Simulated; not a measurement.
# Magnetic state of CuF2 from several starts

Aim: find out whether CuF2 carries moments, and which collinear order costs least.

Calculated with an electronic-structure code; PBEsol with U = 6 eV on Cu d; plane-wave spin-polarised DFT, collinear, default PAW files, self-consistent single point.

Most raw output is cut from this account.

### Step 1. Set-up

The structure is monoclinic, space group P2_1/c (No. 14). The conventional cell has a = 3.320 Å, b = 4.540 Å, c = 5.343 Å, α = 90.00°, β = 121.44°, γ = 90.00°. Cu has 6 F at 1.91 to 2.31 Å nearest. Nearest to F lie 3 Cu at 1.91 to 2.31 Å. Farther neighbours and most contacts between anions are not listed.

Structure file:

```cif
data_structure
_symmetry_space_group_name_H-M 'P 1'
_symmetry_Int_Tables_number 1
_cell_length_a 3.3200
_cell_length_b 4.5400
_cell_length_c 5.3433
_cell_angle_alpha 90.000
_cell_angle_beta 121.437
_cell_angle_gamma 90.000
_cell_volume 68.72
loop_
_atom_site_label
_atom_site_type_symbol
_atom_site_fract_x
_atom_site_fract_y
_atom_site_fract_z
_atom_site_occupancy
Cu1 Cu 0.00000 0.00000 0.00000 1
Cu2 Cu 0.00000 0.50000 0.50000 1
F3 F 0.25600 0.30000 0.30000 1
F4 F 0.74400 0.80000 0.20000 1
F5 F 0.74400 0.70000 0.70000 1
F6 F 0.25600 0.20000 0.80000 1
```

### Step 2. Run 1 (ferro ++)

The density is converged from the given moments; the state reached depends on that start.

All moments start parallel, the simplest order.

input.yaml

```yaml
crystal:
  lattice:
    - [3.32, 0.0, 0.0]
    - [0.0, 4.54, 0.0]
    - [-2.7868682953, 0.0, 4.5589330534]
  atoms:
    - { symbol: Cu, position: [0.0, 0.0, 0.0], spin: 1.0 }
    - { symbol: Cu, position: [0.0, 0.5, 0.5], spin: 1.0 }
    - { symbol: F, position: [0.256, 0.3, 0.3] }
    - { symbol: F, position: [0.744, 0.8, 0.2] }
    - { symbol: F, position: [0.744, 0.7, 0.7] }
    - { symbol: F, position: [0.256, 0.2, 0.8] }
magnetization:
  spin_polarized: true
kpoints:
  mp_grid: { grid: [8, 6, 6] }
hamiltonian:
  xc: pbesol
  hubbard: { sites: [{ species: Cu, l: d, u_eff: 6.0 }] }
scf:
  occupations: { method: fermi_dirac, width: 0.02 }
checkpoint:
  write: ground.run
  compress: false
  write_wavefunctions: false
  write_every: 100000
```

Run with:

```
dft run input.yaml --threads 4 --pin off --max-ram 15360MiB --backend cpu --events-out ev --progress --plain --runs-dir out
```

Wall time 46 s (4 threads of Arm Neoverse V2, shared host); peak memory 2.3 GiB; 2.9 min of CPU time.

Site moment by atom:

```csv
atom,site moment (μB)
Cu1,0.788
Cu2,0.788
F3,0.093
F4,0.093
F5,0.093
F6,0.093
```

The run ends ferromagnetic, with moments up to 0.788 μB.

### Step 3. Start 2: antiferro q=(0,1/2,1/2) +−+−

Wavevectors q are in fractions of the reciprocal vectors of the first cell as typed.

Now an order with opposed moments, at the same cutoff and smearing.

To compare like with like, the orbital state of the lowest run so far is carried over.

The cell is doubled to 12 atoms to hold this order.

input.yaml

```yaml
crystal:
  lattice:
    - [3.32, 0.0, 0.0]
    - [0.0, 9.08, 0.0]
    - [-2.7868682953, 4.54, 4.5589330534]
  atoms:
    - { symbol: Cu, position: [0.0, 0.0, 0.0], spin: 1.0 }
    - { symbol: Cu, position: [0.0, 0.5, 0.0], spin: -1.0 }
    - { symbol: Cu, position: [0.0, 0.0, 0.5], spin: 1.0 }
    - { symbol: Cu, position: [0.0, 0.5, 0.5], spin: -1.0 }
    - { symbol: F, position: [0.256, 0.0, 0.3] }
    - { symbol: F, position: [0.256, 0.5, 0.3] }
    - { symbol: F, position: [0.744, 0.3, 0.2] }
    - { symbol: F, position: [0.744, 0.8, 0.2] }
    - { symbol: F, position: [0.744, 0.0, 0.7] }
    - { symbol: F, position: [0.744, 0.5, 0.7] }
    - { symbol: F, position: [0.256, 0.7, 0.8] }
    - { symbol: F, position: [0.256, 0.2, 0.8] }
magnetization:
  spin_polarized: true
kpoints:
  mp_grid: { grid: [8, 3, 6] }
hamiltonian:
  xc: pbesol
  hubbard:
    occupation_matrices:
      a0_more:
        matrix:
          - [0.9964, -0.0002, 0.0009, -0.0001, 0.0005]
          - [-0.0002, 0.9943, 0.0004, -0.0005, -0.0024]
          - [0.0009, 0.0004, 0.9941, -0.0015, 0.0005]
          - [-0.0001, -0.0005, -0.0015, 0.9965, 0.0]
          - [0.0005, -0.0024, 0.0005, 0.0, 0.9943]
      a0_less:
        matrix:
          - [0.9585, 0.0603, 0.1258, 0.0657, 0.0659]
          - [0.0603, 0.8981, -0.1969, -0.1039, -0.1068]
          - [0.1258, -0.1969, 0.5854, -0.2151, -0.213]
          - [0.0657, -0.1039, -0.2151, 0.8846, -0.1119]
          - [0.0659, -0.1068, -0.213, -0.1119, 0.8808]
      a1_more:
        matrix:
          - [0.9964, -0.0002, -0.0009, -0.0001, -0.0005]
          - [-0.0002, 0.9943, -0.0004, -0.0005, 0.0024]
          - [-0.0009, -0.0004, 0.9941, 0.0015, 0.0005]
          - [-0.0001, -0.0005, 0.0015, 0.9965, 0.0]
          - [-0.0005, 0.0024, 0.0005, 0.0, 0.9943]
      a1_less:
        matrix:
          - [0.9585, 0.0603, -0.1258, 0.0657, -0.0659]
          - [0.0603, 0.8981, 0.1969, -0.1039, 0.1068]
          - [-0.1258, 0.1969, 0.5854, 0.2151, -0.213]
          - [0.0657, -0.1039, 0.2151, 0.8846, 0.1119]
          - [-0.0659, 0.1068, -0.213, 0.1119, 0.8808]
    sites:
      - { site: 0, l: d, u_eff: 6.0, starting_ns: [{ spin: up, occupation_matrix: a0_more }, { spin: down, occupation_matrix: a0_less }] }
      - { site: 1, l: d, u_eff: 6.0, starting_ns: [{ spin: up, occupation_matrix: a0_less }, { spin: down, occupation_matrix: a0_more }] }
      - { site: 2, l: d, u_eff: 6.0, starting_ns: [{ spin: up, occupation_matrix: a1_more }, { spin: down, occupation_matrix: a1_less }] }
      - { site: 3, l: d, u_eff: 6.0, starting_ns: [{ spin: up, occupation_matrix: a1_less }, { spin: down, occupation_matrix: a1_more }] }
scf:
  occupations: { method: fermi_dirac, width: 0.02 }
  lower_state_search: "off"
checkpoint:
  write: ground.run
  compress: false
  write_wavefunctions: false
  write_every: 100000
output:
  write_density: true
  write_potential: true
  elf: true
  volumetric_format: npy
```

The job ended after 20 s (4 threads; peak memory 1.5 GiB).

Site moment by atom:

```csv
atom,site moment (μB)
Cu1,0.776
Cu2,-0.776
Cu3,0.778
Cu4,-0.778
F5,0.089
F6,-0.089
F7,0.000
F8,0.000
F9,0.089
F10,-0.089
F11,0.000
F12,0.000
```

The run ends antiferromagnetic, with moments up to 0.778 μB, 4.42 meV an atom below the first run in free energy.

### Step 4. Start 3: antiferro q=(0,1/2,0) +−+−

A self-consistent run from these starting moments shows which magnetic state they lead to.

The shells start from the occupation matrices of the lowest run so far, in the hope that the orders share one orbital state.

The cell is doubled to 12 atoms to hold this order.

This run holds the same structure in another cell (c 7.012 → 5.343 Å, α 49.6 → 90.0°, β 113.4 → 121.4°).

input.yaml

```yaml
crystal:
  lattice:
    - [3.32, 0.0, 0.0]
    - [0.0, 9.08, 0.0]
    - [-2.7868682953, 0.0, 4.5589330534]
  atoms:
    - { symbol: Cu, position: [0.0, 0.0, 0.0], spin: 1.0 }
    - { symbol: Cu, position: [0.0, 0.5, 0.0], spin: -1.0 }
    - { symbol: Cu, position: [0.0, 0.25, 0.5], spin: 1.0 }
    - { symbol: Cu, position: [0.0, 0.75, 0.5], spin: -1.0 }
    - { symbol: F, position: [0.256, 0.15, 0.3] }
    - { symbol: F, position: [0.256, 0.65, 0.3] }
    - { symbol: F, position: [0.744, 0.4, 0.2] }
    - { symbol: F, position: [0.744, 0.9, 0.2] }
    - { symbol: F, position: [0.744, 0.35, 0.7] }
    - { symbol: F, position: [0.744, 0.85, 0.7] }
    - { symbol: F, position: [0.256, 0.1, 0.8] }
    - { symbol: F, position: [0.256, 0.6, 0.8] }
magnetization:
  spin_polarized: true
kpoints:
  mp_grid: { grid: [8, 3, 6] }
hamiltonian:
  xc: pbesol
  hubbard:
    occupation_matrices:
      a0_more:
        matrix:
          - [0.9961, 0.0, 0.001, 0.0005, 0.0007]
          - [0.0, 0.9938, 0.0003, -0.0009, -0.003]
          - [0.001, 0.0003, 0.994, -0.0018, 0.0004]
          - [0.0005, -0.0009, -0.0018, 0.9954, -0.0004]
          - [0.0007, -0.003, 0.0004, -0.0004, 0.9937]
      a0_less:
        matrix:
          - [0.9572, 0.0621, 0.1262, 0.0681, 0.0678]
          - [0.0621, 0.897, -0.1953, -0.1071, -0.1081]
          - [0.1262, -0.1953, 0.6005, -0.2157, -0.2111]
          - [0.0681, -0.1071, -0.2157, 0.8805, -0.1153]
          - [0.0678, -0.1081, -0.2111, -0.1153, 0.8794]
      a1_more:
        matrix:
          - [0.9962, 0.0, -0.0012, 0.0001, -0.0004]
          - [0.0, 0.9939, 0.0003, -0.0008, 0.0022]
          - [-0.0012, 0.0003, 0.9931, 0.002, 0.0008]
          - [0.0001, -0.0008, 0.002, 0.9962, -0.0001]
          - [-0.0004, 0.0022, 0.0008, -0.0001, 0.9941]
      a1_less:
        matrix:
          - [0.9586, 0.0611, -0.1259, 0.0659, -0.063]
          - [0.0611, 0.8952, 0.2003, -0.1059, 0.104]
          - [-0.1259, 0.2003, 0.5841, 0.2162, -0.2038]
          - [0.0659, -0.1059, 0.2162, 0.8838, 0.1073]
          - [-0.063, 0.104, -0.2038, 0.1073, 0.8914]
    sites:
      - { site: 0, l: d, u_eff: 6.0, starting_ns: [{ spin: up, occupation_matrix: a0_more }, { spin: down, occupation_matrix: a0_less }] }
      - { site: 1, l: d, u_eff: 6.0, starting_ns: [{ spin: up, occupation_matrix: a0_less }, { spin: down, occupation_matrix: a0_more }] }
      - { site: 2, l: d, u_eff: 6.0, starting_ns: [{ spin: up, occupation_matrix: a1_more }, { spin: down, occupation_matrix: a1_less }] }
      - { site: 3, l: d, u_eff: 6.0, starting_ns: [{ spin: up, occupation_matrix: a1_less }, { spin: down, occupation_matrix: a1_more }] }
scf:
  occupations: { method: fermi_dirac, width: 0.02 }
  lower_state_search: "off"
checkpoint:
  write: ground.run
  compress: false
  write_wavefunctions: false
  write_every: 100000
```

Elapsed: 33 s, on 4 threads; peak memory 1.3 GiB; 2.2 min of CPU time.

Site moment by atom:

```csv
atom,site moment (μB)
Cu1,0.776
Cu2,-0.776
Cu3,0.776
Cu4,-0.776
F5,0.088
F6,-0.088
F7,-0.002
F8,0.002
F9,0.002
F10,-0.002
F11,0.088
F12,-0.088
```

The run ends antiferromagnetic, with moments up to 0.776 μB, 4.66 meV an atom below the first run in free energy.

### Step 5. Order 4, typed as antiferro +−

To compare like with like, the orbital state of the lowest run so far is carried over.

input.yaml

```yaml
crystal:
  lattice:
    - [3.32, 0.0, 0.0]
    - [0.0, 4.54, 0.0]
    - [-2.7868682953, 0.0, 4.5589330534]
  atoms:
    - { symbol: Cu, position: [0.0, 0.0, 0.0], spin: 1.0 }
    - { symbol: Cu, position: [0.0, 0.5, 0.5], spin: -1.0 }
    - { symbol: F, position: [0.256, 0.3, 0.3] }
    - { symbol: F, position: [0.744, 0.8, 0.2] }
    - { symbol: F, position: [0.744, 0.7, 0.7] }
    - { symbol: F, position: [0.256, 0.2, 0.8] }
magnetization:
  spin_polarized: true
kpoints:
  mp_grid: { grid: [8, 6, 6] }
hamiltonian:
  xc: pbesol
  hubbard:
    occupation_matrices:
      a0_more:
        matrix:
          - [0.9961, 0.0, 0.0012, 0.0003, 0.0005]
          - [0.0, 0.9938, 0.0, -0.0009, -0.0026]
          - [0.0012, 0.0, 0.9935, -0.0019, 0.0006]
          - [0.0003, -0.0009, -0.0019, 0.9958, -0.0001]
          - [0.0005, -0.0026, 0.0006, -0.0001, 0.9939]
      a0_less:
        matrix:
          - [0.9577, 0.0616, 0.1264, 0.0672, 0.0654]
          - [0.0616, 0.8967, -0.1972, -0.1063, -0.1055]
          - [0.1264, -0.1972, 0.5922, -0.2163, -0.207]
          - [0.0672, -0.1063, -0.2163, 0.882, -0.1111]
          - [0.0654, -0.1055, -0.207, -0.1111, 0.8861]
      a1_more:
        matrix:
          - [0.9961, 0.0, -0.0012, 0.0003, -0.0005]
          - [0.0, 0.9938, 0.0, -0.0009, 0.0026]
          - [-0.0012, 0.0, 0.9935, 0.0019, 0.0006]
          - [0.0003, -0.0009, 0.0019, 0.9958, 0.0001]
          - [-0.0005, 0.0026, 0.0006, 0.0001, 0.9939]
      a1_less:
        matrix:
          - [0.9577, 0.0615, -0.1263, 0.0672, -0.0654]
          - [0.0615, 0.8967, 0.1972, -0.1063, 0.1055]
          - [-0.1263, 0.1972, 0.5922, 0.2163, -0.2069]
          - [0.0672, -0.1063, 0.2163, 0.8819, 0.1111]
          - [-0.0654, 0.1055, -0.2069, 0.1111, 0.8861]
    sites:
      - { site: 0, l: d, u_eff: 6.0, starting_ns: [{ spin: up, occupation_matrix: a0_more }, { spin: down, occupation_matrix: a0_less }] }
      - { site: 1, l: d, u_eff: 6.0, starting_ns: [{ spin: up, occupation_matrix: a1_less }, { spin: down, occupation_matrix: a1_more }] }
scf:
  occupations: { method: fermi_dirac, width: 0.02 }
  lower_state_search: "off"
checkpoint:
  write: ground.run
  compress: false
  write_wavefunctions: false
  write_every: 100000
```

Run time: 13 s. Hardware: 4 threads; peak memory 0.89 GiB.

The run ends antiferromagnetic, with moments up to 0.768 μB, 7.97 meV an atom below the first run in free energy.

### Step 6. Run 5 (antiferro q=(1/2,1/2,1/2) +−+−)

The shells start from the occupation matrices of the lowest run so far, in the hope that the orders share one orbital state.

The cell is doubled to 12 atoms to hold this order.

input.yaml

```yaml
crystal:
  lattice:
    - [6.64, 0.0, 0.0]
    - [3.32, 4.54, 0.0]
    - [0.5331317047, 0.0, 4.5589330534]
  atoms:
    - { symbol: Cu, position: [0.0, 0.0, 0.0], spin: 1.0 }
    - { symbol: Cu, position: [0.5, 0.0, 0.0], spin: -1.0 }
    - { symbol: Cu, position: [0.5, 0.5, 0.5], spin: 1.0 }
    - { symbol: Cu, position: [0.0, 0.5, 0.5], spin: -1.0 }
    - { symbol: F, position: [0.828, 0.3, 0.3] }
    - { symbol: F, position: [0.328, 0.3, 0.3] }
    - { symbol: F, position: [0.872, 0.8, 0.2] }
    - { symbol: F, position: [0.372, 0.8, 0.2] }
    - { symbol: F, position: [0.672, 0.7, 0.7] }
    - { symbol: F, position: [0.172, 0.7, 0.7] }
    - { symbol: F, position: [0.628, 0.2, 0.8] }
    - { symbol: F, position: [0.128, 0.2, 0.8] }
magnetization:
  spin_polarized: true
kpoints:
  mp_grid: { grid: [4, 5, 5] }
hamiltonian:
  xc: pbesol
  hubbard:
    occupation_matrices:
      a0_more:
        matrix:
          - [0.9959, 0.0002, 0.0014, 0.0007, 0.0006]
          - [0.0002, 0.9933, -0.0003, -0.0012, -0.0028]
          - [0.0014, -0.0003, 0.9931, -0.0022, 0.0008]
          - [0.0007, -0.0012, -0.0022, 0.9952, -0.0002]
          - [0.0006, -0.0028, 0.0008, -0.0002, 0.9936]
      a0_less:
        matrix:
          - [0.957, 0.0631, 0.1268, 0.0686, 0.065]
          - [0.0631, 0.8941, -0.1988, -0.1091, -0.1051]
          - [0.1268, -0.1988, 0.5979, -0.2174, -0.2023]
          - [0.0686, -0.1091, -0.2174, 0.8795, -0.1106]
          - [0.065, -0.1051, -0.2023, -0.1106, 0.8903]
      a1_more:
        matrix:
          - [0.9959, 0.0002, -0.0014, 0.0007, -0.0006]
          - [0.0002, 0.9933, 0.0003, -0.0012, 0.0028]
          - [-0.0014, 0.0003, 0.9931, 0.0022, 0.0008]
          - [0.0007, -0.0012, 0.0022, 0.9952, 0.0002]
          - [-0.0006, 0.0028, 0.0008, 0.0002, 0.9936]
      a1_less:
        matrix:
          - [0.957, 0.0631, -0.1268, 0.0686, -0.065]
          - [0.0631, 0.8941, 0.1988, -0.1091, 0.1051]
          - [-0.1268, 0.1988, 0.5979, 0.2174, -0.2023]
          - [0.0686, -0.1091, 0.2174, 0.8795, 0.1106]
          - [-0.065, 0.1051, -0.2023, 0.1106, 0.8903]
    sites:
      - { site: 0, l: d, u_eff: 6.0, starting_ns: [{ spin: up, occupation_matrix: a0_more }, { spin: down, occupation_matrix: a0_less }] }
      - { site: 1, l: d, u_eff: 6.0, starting_ns: [{ spin: up, occupation_matrix: a0_less }, { spin: down, occupation_matrix: a0_more }] }
      - { site: 2, l: d, u_eff: 6.0, starting_ns: [{ spin: up, occupation_matrix: a1_more }, { spin: down, occupation_matrix: a1_less }] }
      - { site: 3, l: d, u_eff: 6.0, starting_ns: [{ spin: up, occupation_matrix: a1_less }, { spin: down, occupation_matrix: a1_more }] }
scf:
  occupations: { method: fermi_dirac, width: 0.02 }
  lower_state_search: "off"
checkpoint:
  write: ground.run
  compress: false
  write_wavefunctions: false
  write_every: 100000
```

Wall time 24 s (4 threads); peak memory 1.2 GiB; 93 s of CPU time.

The run ends antiferromagnetic, with moments up to 0.777 μB, 4.48 meV an atom below the first run in free energy.

### Step 7. Start 6: antiferro q=(1/2,0,0) +−−+

The shells start from the occupation matrices of the lowest run so far, in the hope that the orders share one orbital state.

The cell is doubled to 12 atoms to hold this order.

This run holds the same structure in another cell (b 5.624 → 4.540 Å, c 4.590 → 5.343 Å, α 86.1 → 90.0°, β 83.3 → 121.4°, γ 53.8 → 90.0°).

Changes to input.yaml since step 6:

```diff
@@ -3,4 +3,4 @@
     - [6.64, 0.0, 0.0]
-    - [3.32, 4.54, 0.0]
-    - [0.5331317047, 0.0, 4.5589330534]
+    - [0.0, 4.54, 0.0]
+    - [-2.7868682953, 0.0, 4.5589330534]
   atoms:
@@ -8,12 +8,12 @@
     - { symbol: Cu, position: [0.5, 0.0, 0.0], spin: -1.0 }
+    - { symbol: Cu, position: [0.0, 0.5, 0.5], spin: -1.0 }
     - { symbol: Cu, position: [0.5, 0.5, 0.5], spin: 1.0 }
-    - { symbol: Cu, position: [0.0, 0.5, 0.5], spin: -1.0 }
-    - { symbol: F, position: [0.828, 0.3, 0.3] }
-    - { symbol: F, position: [0.328, 0.3, 0.3] }
+    - { symbol: F, position: [0.128, 0.3, 0.3] }
+    - { symbol: F, position: [0.628, 0.3, 0.3] }
+    - { symbol: F, position: [0.372, 0.8, 0.2] }
     - { symbol: F, position: [0.872, 0.8, 0.2] }
-    - { symbol: F, position: [0.372, 0.8, 0.2] }
-    - { symbol: F, position: [0.672, 0.7, 0.7] }
-    - { symbol: F, position: [0.172, 0.7, 0.7] }
+    - { symbol: F, position: [0.372, 0.7, 0.7] }
+    - { symbol: F, position: [0.872, 0.7, 0.7] }
+    - { symbol: F, position: [0.128, 0.2, 0.8] }
     - { symbol: F, position: [0.628, 0.2, 0.8] }
-    - { symbol: F, position: [0.128, 0.2, 0.8] }
 magnetization:
@@ -21,3 +21,3 @@
 kpoints:
-  mp_grid: { grid: [4, 5, 5] }
+  mp_grid: { grid: [4, 6, 6] }
 hamiltonian:
@@ -57,4 +57,4 @@
       - { site: 1, l: d, u_eff: 6.0, starting_ns: [{ spin: up, occupation_matrix: a0_less }, { spin: down, occupation_matrix: a0_more }] }
-      - { site: 2, l: d, u_eff: 6.0, starting_ns: [{ spin: up, occupation_matrix: a1_more }, { spin: down, occupation_matrix: a1_less }] }
-      - { site: 3, l: d, u_eff: 6.0, starting_ns: [{ spin: up, occupation_matrix: a1_less }, { spin: down, occupation_matrix: a1_more }] }
+      - { site: 2, l: d, u_eff: 6.0, starting_ns: [{ spin: up, occupation_matrix: a1_less }, { spin: down, occupation_matrix: a1_more }] }
+      - { site: 3, l: d, u_eff: 6.0, starting_ns: [{ spin: up, occupation_matrix: a1_more }, { spin: down, occupation_matrix: a1_less }] }
 scf:
```

Run time: 22 s. Hardware: 4 threads; peak memory 1.3 GiB.

The run ends antiferromagnetic, with moments up to 0.767 μB, 8.78 meV an atom below the first run in free energy.

### Step 8. Start 7: antiferro +−

An open shell under U can end in several orbital states, so this order is run again from the occupation matrices of the lowest run so far.

input.yaml

```yaml
crystal:
  lattice:
    - [3.32, 0.0, 0.0]
    - [0.0, 4.54, 0.0]
    - [-2.7868682953, 0.0, 4.5589330534]
  atoms:
    - { symbol: Cu, position: [0.0, 0.0, 0.0], spin: 1.0 }
    - { symbol: Cu, position: [0.0, 0.5, 0.5], spin: -1.0 }
    - { symbol: F, position: [0.256, 0.3, 0.3] }
    - { symbol: F, position: [0.744, 0.8, 0.2] }
    - { symbol: F, position: [0.744, 0.7, 0.7] }
    - { symbol: F, position: [0.256, 0.2, 0.8] }
magnetization:
  spin_polarized: true
kpoints:
  mp_grid: { grid: [8, 6, 6] }
hamiltonian:
  xc: pbesol
  hubbard:
    occupation_matrices:
      a0_more:
        matrix:
          - [0.996, 0.0003, 0.0014, 0.0006, 0.0007]
          - [0.0003, 0.9935, -0.0003, -0.0014, -0.0027]
          - [0.0014, -0.0003, 0.9929, -0.0022, 0.0008]
          - [0.0006, -0.0014, -0.0022, 0.9954, -0.0004]
          - [0.0007, -0.0027, 0.0008, -0.0004, 0.9937]
      a0_less:
        matrix:
          - [0.957, 0.0628, 0.1267, 0.0687, 0.0649]
          - [0.0628, 0.8946, -0.198, -0.1086, -0.105]
          - [0.1267, -0.198, 0.599, -0.2172, -0.2022]
          - [0.0687, -0.1086, -0.2172, 0.8794, -0.1104]
          - [0.0649, -0.105, -0.2022, -0.1104, 0.8901]
      a1_more:
        matrix:
          - [0.996, 0.0003, -0.0014, 0.0006, -0.0007]
          - [0.0003, 0.9935, 0.0003, -0.0014, 0.0027]
          - [-0.0014, 0.0003, 0.9929, 0.0022, 0.0008]
          - [0.0006, -0.0014, 0.0022, 0.9954, 0.0004]
          - [-0.0007, 0.0027, 0.0008, 0.0004, 0.9937]
      a1_less:
        matrix:
          - [0.957, 0.0628, -0.1267, 0.0687, -0.0649]
          - [0.0628, 0.8946, 0.198, -0.1086, 0.105]
          - [-0.1267, 0.198, 0.599, 0.2172, -0.2022]
          - [0.0687, -0.1086, 0.2172, 0.8794, 0.1104]
          - [-0.0649, 0.105, -0.2022, 0.1104, 0.8901]
    sites:
      - { site: 0, l: d, u_eff: 6.0, starting_ns: [{ spin: up, occupation_matrix: a0_more }, { spin: down, occupation_matrix: a0_less }] }
      - { site: 1, l: d, u_eff: 6.0, starting_ns: [{ spin: up, occupation_matrix: a1_less }, { spin: down, occupation_matrix: a1_more }] }
scf:
  occupations: { method: fermi_dirac, width: 0.02 }
  lower_state_search: "off"
checkpoint:
  write: ground.run
  compress: false
  write_wavefunctions: false
  write_every: 100000
```

The job ended after 13 s (4 threads; peak memory 0.89 GiB; 51 s of CPU time).

The run ends antiferromagnetic, with moments up to 0.768 μB, 7.97 meV an atom below the first run in free energy.

It ends on the same state as the earlier run of this order.

(Continued in part 2 of 2.)

[Logs and program files are shortened in this print: banners, set-up blocks, solver, clock and traceback lines can be left out without a mark of their own.]

[Logs are printed without paths, hosts, clocks, repeated set-up lines and the standing remarks that a program may print on its own settings, such as how far it seeks lower states.]

[Hosts, paths, dates, database ids (printed as entryN), source tags and the programs' standing remarks are cut or masked in the printed files.]

[Where a cell is said to come from a database of computed structures, the database is the Materials Project.]
